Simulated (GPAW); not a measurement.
Planning a run of GPAW 26.7.0 on Mg2NCl (R-3m). The input:

```python
import json
import numpy as np
from gpaw.mpi import world
from gpaw import GPAW

path = [[0.000000, 0.000000, 0.000000],
    [0.062500, 0.062500, 0.062500],
    [0.125000, 0.125000, 0.125000],
    [0.187500, 0.187500, 0.187500],
    [0.250000, 0.250000, 0.250000],
    [0.312500, 0.312500, 0.312500],
    [0.375000, 0.375000, 0.375000],
    [0.437500, 0.437500, 0.437500],
    [0.500000, 0.500000, 0.500000],
    [0.539541, 0.460459, 0.500000],
    [0.579082, 0.420918, 0.500000],
    [0.618623, 0.381377, 0.500000],
    [0.658163, 0.341837, 0.500000],
    [0.697704, 0.302296, 0.500000],
    [0.737245, 0.262755, 0.500000],
    [0.776786, 0.223214, 0.500000],
    [0.816327, 0.183673, 0.500000],
    [0.500000, -0.183673, 0.183673],
    [0.500000, -0.160714, 0.160714],
    [0.500000, -0.137755, 0.137755],
    [0.500000, -0.114796, 0.114796],
    [0.500000, -0.091837, 0.091837],
    [0.500000, -0.068877, 0.068877],
    [0.500000, -0.045918, 0.045918],
    [0.500000, -0.022959, 0.022959],
    [0.500000, 0.000000, 0.000000],
    [0.437500, 0.000000, 0.000000],
    [0.375000, 0.000000, 0.000000],
    [0.312500, 0.000000, 0.000000],
    [0.250000, 0.000000, 0.000000],
    [0.187500, 0.000000, 0.000000],
    [0.125000, 0.000000, 0.000000],
    [0.062500, 0.000000, 0.000000],
    [0.000000, 0.000000, 0.000000],
    [0.042730, -0.042730, 0.000000],
    [0.085459, -0.085459, 0.000000],
    [0.128189, -0.128189, 0.000000],
    [0.170918, -0.170918, 0.000000],
    [0.213648, -0.213648, 0.000000],
    [0.256377, -0.256377, 0.000000],
    [0.299107, -0.299107, 0.000000],
    [0.341837, -0.341837, 0.000000],
    [0.658163, 0.000000, 0.341837],
    [0.638393, 0.000000, 0.361607],
    [0.618623, 0.000000, 0.381377],
    [0.598852, 0.000000, 0.401148],
    [0.579082, 0.000000, 0.420918],
    [0.559311, 0.000000, 0.440689],
    [0.539541, 0.000000, 0.460459],
    [0.519770, 0.000000, 0.480230],
    [0.500000, 0.000000, 0.500000],
    [0.437500, 0.000000, 0.437500],
    [0.375000, 0.000000, 0.375000],
    [0.312500, 0.000000, 0.312500],
    [0.250000, 0.000000, 0.250000],
    [0.187500, 0.000000, 0.187500],
    [0.125000, 0.000000, 0.125000],
    [0.062500, 0.000000, 0.062500],
    [0.000000, 0.000000, 0.000000]]
calc = GPAW('gs.gpw').fixed_density(kpts=path,
    symmetry='off',
    nbands=26,
    convergence={'bands': 22},
    txt='bands.txt')
res = {}
kpts = calc.get_ibz_k_points()
res['kpts'] = kpts
res['eigenvalues'] = [calc.get_eigenvalues(kpt=k) for k in range(len(kpts))]
res['n_electrons'] = calc.get_number_of_electrons()

if world.rank == 0:
    with open('result.json', 'w') as f:
        json.dump(res, f, default=lambda x: x.tolist())
```

```sh
mpirun -n 4 gpaw python run.py
```

Estimate wall time and host memory on 4 MPI ranks of Arm Neoverse V1, shared host.

It took 33 s; on shared hardware allow 16 s to 65 s. Peak host memory was 1.0 GiB.

[Paths, hosts, dates, memory and timing lines, banners, echoed tables and standing remarks are left out of the program output.]

[Logs are printed without paths, hosts, clocks, repeated set-up lines and the standing remarks that a program may print on its own settings, such as how far it seeks lower states.]

[Runs of the session that timed out or met a known fault of the program may be left out.]

[Hosts, paths, dates, database ids (printed as entryN), source tags and the programs' standing remarks are cut or masked in the printed files.]
